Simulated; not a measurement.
# SiO2 (P3_121): Mo_Si, q = −1, part 2 of 2

One charge state (−1) of a substitutional impurity in SiO2 (P3_121), run in a cell of 72 host atoms with 1 Si taken out and 1 Mo put in.

Plane-wave PAW DFT, r2SCAN; relaxation and single points of a defect supercell at fixed charge in a uniform background.

So far: Starting point; Geometry, r2SCAN.

### 2. Geometry, r2SCAN (continued)

Level of this step: plane-wave PAW DFT, r2SCAN; relaxation of all atoms of a defect supercell at fixed charge in a uniform background; PAW set soft_1.

Step by step:

```tsv
step	energy less that of the first step (eV)	largest force component (eV/Å)
1	0.0000	20.4773
2	-9.5927	5.7754
3	-12.7019	4.0731
4	-14.1029	0.6473
5	-14.4203	0.3873
6	-14.4715	0.2127
7	-14.5109	0.2470
8	-14.5130	0.2454
9	-14.5296	0.1043
10	-14.5370	0.0939
11	-14.5444	0.0790
12	-14.5493	0.0640
13	-14.5503	0.0840
14	-14.5509	0.0309
15	-14.5512	0.0166
```

The atoms that moved most (Å, from the sites as typed, ahead of the random displacement, the mean shift of all atoms taken out):

```tsv
atom	dx	dy	dz	length
O4	0.134	-0.087	-0.514	0.538
O16	-0.135	0.080	0.510	0.534
O14	0.153	0.347	0.268	0.465
O9	0.223	0.302	-0.265	0.460
O35	-0.288	0.122	0.277	0.418
O42	0.249	-0.188	-0.273	0.415
O36	-0.002	0.182	0.112	0.214
O41	0.160	0.088	-0.109	0.213
```

The largest force component ends at 0.0166 eV/Å, within the tolerance of 0.02 eV/Å. The energy fell by 14.55 eV, counted from the randomly displaced start.

Neighbours of Mo10 at the end:

```tsv
atom	distance (Å)
O16	1.976
O4	1.976
O9	1.988
O14	1.989
Si2	3.123
Si12	3.128
Si30	3.242
Si38	3.243
```

### 3. Single point on the relaxed structure

The relaxed structure is kept and the sampling changed to a 2×2×2 shifted mesh. This run also reports how far each state near the gap is spread, and the spin density at the nuclei.

The sampling is now a 2×2×2 shifted mesh.

qm1_M3.point/input.yaml reads:

```yaml
crystal:
  checkpoint: "../qm1_M3.relax.run"
  host: checkpoint
total_charge: -1
basis:
  ecutwfc: 500
  xc_grid: 2
hamiltonian:
  xc: r2scan
  pseudopotentials: { kind: paw, paw: { folder: soft_1 } }
kpoints:
  mp_grid: { grid: [2, 2, 2], shift: [0.5, 0.5, 0.5] }
magnetization:
  spin_polarized: true
  initial_magnetization: 3
  spin_locking: { lock_magnetization: hard }
scf:
  occupations: { method: fermi_dirac, width: 0.01 }
  max_iter: 60
output:
  forces: true
  eigenvalues: true
  charged_corrections:
    epsilon: [2.49, 2.49, 2.52]
    static_epsilon: [4.64, 4.64, 4.86]
    defect_position: [0.265514, 0.265514, 0.5]
  eigenstates: { localisation: true }
  populations: true
  efg: {}
checkpoint:
  read: "../qm1_M3.relax.run"
  write: "../qm1_M3.point.run"
  compress: false
  write_wavefunctions: false
  write_every: 100000
```

Command:

```bash
> dft run input.yaml --threads 4 --pin off --max-ram 15073MiB --backend cpu --events-out ev --progress --plain --runs-dir out
```

Numbers of over 12 decimals in the logs are rounded to 6 here.

The log of the run:

```text
[...]
crystal.checkpoint: the structure is that of <dir>, a `relax` run, at its step 15: its result, under r2scan at a charge of -1 e; 72 atoms read, 1 with a starting moment; crystal.structure_sha256 for this input is
Mo: output.efg is read without spin–orbit coupling, which moves field gradients at and beside such atoms by some per cent and up to a factor of two; PAW files take it under magnetization.noncollinear and magnetization.spin_orbit
[...]
Crystal: 72 atoms, lattice volume = 908.797 Å³
Basis set: ecut = 500 eV, 23025 PW (Γ), exchange–correlation on 144×144×160 points (8 copies of the dense FFT grid, shifted against one another)
Bands: 271, of which v1, the nominal top of the filled ones, is band 198 counted from 1 (197 counted from 0)
Symmetry: 1 space group operations
[...]
k-points: 4 of 8 (time reversal used)
[...]
Stability of the state it starts from, as read at its close in the collinear treatment: not read, because the mixer in use, unlike msr1, does not test its closes by its own steps (another_mixer); its run was given moments
Starting moments: Σ|m| = 3 μB on 1 of 72 sites; this step starts from the density that it was given
[...]
SCF iter   5: F=-47038.299387 eV  HF=-47038.299387 eV  |F-HF|=1.14e-8  |Δ(HF+E_count)|=   7.77e-8  Δρ=1.40e-6 (↑1.36e-6 ↓1.40e-6)  dr2=6.41e-8  dr2_τ=5.86e-10  dr2_m=5.47e-10  M=3.000 μB ∫|m|=3.058 μB  ethr=2.53e-11  ⟨swp⟩=8.1  Hψ=8527  notcnv=0
SCF 1 converged in 5 iterations: F = -47038.299387 eV  dr2 = 6.41e-8
[...]
this state was not tested for a lower state beside it, because the mixer in use, unlike msr1, does not test its closes by its own steps (another_mixer; see scf.mixing.algorithm and scf.lower_state_search)
SCF converged after 5 iterations
Magnetization: 3.0000 μB (199.0000 up, 196.0000 down)
Absolute magnetization: 3.0604 μB (∫|ρ↑−ρ↓|, with the PAW one-centre terms)
[...]
Per-site moments (μB) at R_I (Å): [(4.1382496287092264e-5, 0.663741), (0.00187947, 0.657004), (1.9082809448305565e-5, 0.662455), [... 69 left out ...]
Free energy (F): -47038.299387 eV
[...]
Internal energy: -47038.299387 eV  (E = F + TS)
E sigma→0 (E₀):  -47038.299387 eV
Fermi energy:    7.778720 (↑ 7.778720, ↓ 5.819534) eV
[...]
--- Forces (eV/Å), atoms counted from 1 ---
  atom   1  Si    -0.00067356    -0.00285605    -0.00327244
  atom   2  Si     0.00742926    -0.00437876     0.00699730
  [... 1 atom left out ...]
  atom   4  O      0.00109236    -0.00773805    -0.00366637
  [... 4 atoms left out ...]
  atom   9  O     -0.01063133    -0.00168623     0.00359985
  atom  10  Mo     0.01365540     0.01401501     0.00761768
  [... 1 atom left out ...]
  atom  12  Si    -0.00485217     0.00094188    -0.00037171
  [... 1 atom left out ...]
  atom  14  O     -0.00072591    -0.00026179     0.00039228
  [... 1 atom left out ...]
  atom  16  O     -0.01442760     0.00032943    -0.00510352
  [... 13 atoms left out ...]
  atom  30  Si     0.01076318    -0.01368530    -0.00559062
  [... 7 atoms left out ...]
  atom  38  Si    -0.01490042     0.00045679     0.00474614
  [... 6 atoms left out ...]
  atom  45  O      0.00034849    -0.00071787    -0.00097808
  [... 27 atoms left out ...]
  max |Σ_I F_I| component: 6.26e-4 eV/Å
--- PAW observables at the nuclei: V_zz in 10²¹ V/m², potentials from the cell's mean, atoms counted from 1 ---
  [... 2 lines on atoms farther from the defect left out ...]
  atom   2  Si V_zz =    -2.563561   η = 0.4183   by run symmetry: allowed
            electrostatic potential = -1354.802956 V   contact ρ = 12845.952344 e/Å³   contact ρ_s (e/Å³): all electrons +0.148458, valence +0.148430
  [... 2 lines on atoms farther from the defect left out ...]
  atom   4  O  V_zz =    +4.938568   η = 0.6563   by run symmetry: allowed
[...]
atom   9  O  V_zz =    +5.617254   η = 0.5973   by run symmetry: allowed
[...]
atom  10  Mo V_zz =    +7.879269   η = 0.4011   by run symmetry: allowed
[...]
atom  12  Si V_zz =    -2.562211   η = 0.4081   by run symmetry: allowed
[...]
atom  14  O  V_zz =    +5.572488   η = 0.6104   by run symmetry: allowed
[...]
atom  16  O  V_zz =    +4.982790   η = 0.6628   by run symmetry: allowed
[...]
atom  30  Si V_zz =    -2.662663   η = 0.2324   by run symmetry: allowed
[...]
atom  38  Si V_zz =    -2.648728   η = 0.2388   by run symmetry: allowed
[...]
atom  45  O  V_zz =    +9.250460   η = 0.1975   by run symmetry: allowed
[...]
F Makov-Payne    = n/a  (the rows are of the electrons' constant alone; dft place-levels tells what screens the charge)
[...]
--- Band table (eV; the first three rows and the last of 8) ---
[...]
[... further k-points left out ...]
--- Löwdin populations: 72 sites ---
  site symbol       q [e]    m [muB]
     0     Si      2.2032     0.0004
     1     Si      2.2554     0.0013
  [... 1 atom left out ...]
     3      O      6.7839     0.0580
  [... 4 atoms left out ...]
     8      O      6.7909     0.0750
     9     Mo     12.6855     2.6219
  [... 1 atom left out ...]
    11     Si      2.2546     0.0011
  [... 1 atom left out ...]
    13      O      6.7923     0.0760
  [... 1 atom left out ...]
    15      O      6.7832     0.0575
  [... 13 atoms left out ...]
    29     Si      2.2585     0.0131
  [... 7 atoms left out ...]
    37     Si      2.2579     0.0131
  [... 6 atoms left out ...]
    44      O      6.7978     0.0021
  [... 27 atoms left out ...]
  spilling = 0.013240 (of n_electrons = 395.000000)
```

The job ended after 2.2 min (4 threads of Intel Xeon 6975P-C (Granite Rapids), shared host; peak memory 6.4 GiB; 8.5 min of CPU time).

Under r2SCAN at a 2×2×2 shifted mesh the largest force component on this structure is 0.01 eV/Å.

States next to the filling edge at the first k-point, on the run's own zero (eigenstates.tsv). The participation number counts the atoms that a state is spread over, of 72; bands count from 0.

```tsv
spin	band	energy (eV)	occupation	participation	largest share on	share
down	190	2.183	1.00	21.1	O16	0.11
down	191	2.305	1.00	8.3	O4	0.24
down	192	2.383	1.00	15.3	O4	0.13
down	193	2.561	1.00	6.2	O14	0.27
down	194	2.709	1.00	5.0	O9	0.34
down	195	2.792	1.00	6.3	O14	0.29
down	196	8.895	0.00	2.4	Mo10	0.64
down	197	9.264	0.00	1.9	Mo10	0.71
down	198	9.505	0.00	3.9	Mo10	0.49
down	199	9.610	0.00	2.3	Mo10	0.65
down	200	9.757	0.00	22.5	Mo10	0.18
up	193	2.427	1.00	8.0	O9	0.23
up	194	2.475	1.00	7.6	O9	0.24
up	195	2.662	1.00	7.5	O14	0.23
up	196	6.034	1.00	2.1	Mo10	0.67
up	197	6.364	1.00	2.0	Mo10	0.69
up	198	7.156	1.00	2.2	Mo10	0.67
up	199	8.412	0.00	2.5	Mo10	0.61
up	200	9.002	0.00	2.6	Mo10	0.60
up	201	9.641	0.00	65.2	Mo10	0.03
up	202	10.340	0.00	48.4	O32	0.04
up	203	10.363	0.00	49.6	O45	0.04
```

Under r2SCAN at the first k-point of a 2×2×2 shifted mesh, the highest filled state is spin up, spread over 2 of 72 atoms, and the lowest empty one, 1.26 eV above it, is spin up, spread over 3 of 72 atoms.

Valence electrons by atom (Löwdin), nearest atoms first, with the excess over far atoms of the same element, which can also hold differences between inequivalent host sites (the log counts sites from 0):

```tsv
atom	distance from the centre (Å)	electrons	excess
Mo10	0.01	12.685	-
O16	1.97	6.783	-0.012
O4	1.98	6.784	-0.011
O9	1.99	6.791	-0.004
O14	1.99	6.792	-0.003
Si12	3.12	2.255	0.048
Si2	3.12	2.255	0.049
Si30	3.24	2.258	0.052
```

The largest moments in the atoms' spheres: Mo10 1.46, O14 0.05, O9 0.05, O4 0.04, O16 0.04, Si38 0.00 μB.

Isotropic hyperfine couplings from the contact spin densities (Fermi contact term with core polarisation, no dipolar part), the largest:

```tsv
atom	isotope	distance from the centre (Å)	contact spin density (e/Å³)	A (MHz)
Mo10	95Mo	0.01	-3.80	54.9
Si38	29Si	3.24	0.271	-11.9
Si30	29Si	3.24	0.267	-11.7
O14	17O	1.99	0.356	-10.7
O9	17O	1.99	0.347	-10.4
Si12	29Si	3.12	0.151	-6.6
Si2	29Si	3.12	0.148	-6.5
O16	17O	1.97	0.0940	-2.8
O4	17O	1.98	0.0934	-2.8
O45	17O	3.36	0.0547	-1.6
```

### 4. What came out

| Property | Result |
| --- | --- |
| charge | −1 |
| total moment | 3.00 μB, locked in the input |
| energy gained in the first finished relaxation of this state as set up | 14.55 eV, from the randomly displaced start |
| largest displacement from the ideal sites | 0.54 Å |
| neighbours of Mo10 | O 1.98, O 1.98, O 1.99, O 1.99, Si 3.12, Si 3.13 Å |
| move of Mo10 off its site | 0.01 Å |
| highest filled state at the first k-point | spin up, spread over 2 of 72 atoms |
| lowest empty state at the first k-point | 1.26 eV above it, spin up, spread over 3 of 72 atoms |
| largest contact hyperfine coupling | 55 MHz (95Mo, Mo10) |

In words: At charge −1 the cell relaxes by 14.55 eV from its start (a figure that depends in part on that start) in its first finished relaxation; after the last one (r2SCAN) atoms stand up to 0.54 Å from the ideal sites; at the first k-point the highest filled state is spread over 2 of 72 atoms and the lowest empty one lies 1.26 eV above it. The energy fell by 14.551 eV from the randomly displaced start; against the sites as typed, O4 ends farthest off, by 0.54 Å, once the mean shift is taken out. Keep in mind: r2SCAN makes the gap too small and tends to spread out bound carriers.

[Logs are printed without paths, hosts, clocks, repeated set-up lines and the standing remarks that a program may print on its own settings, such as how far it seeks lower states.]

[Hosts, paths, dates, database ids (printed as entryN), source tags and the programs' standing remarks are cut or masked in the printed files.]

[A defect's name tells the site on which it was built; relaxed atoms can leave that site.]

[For some hosts the program warned that the k-mesh of the response run may be too coarse for force constants and the static dielectric constant; such warnings are not shown here.]
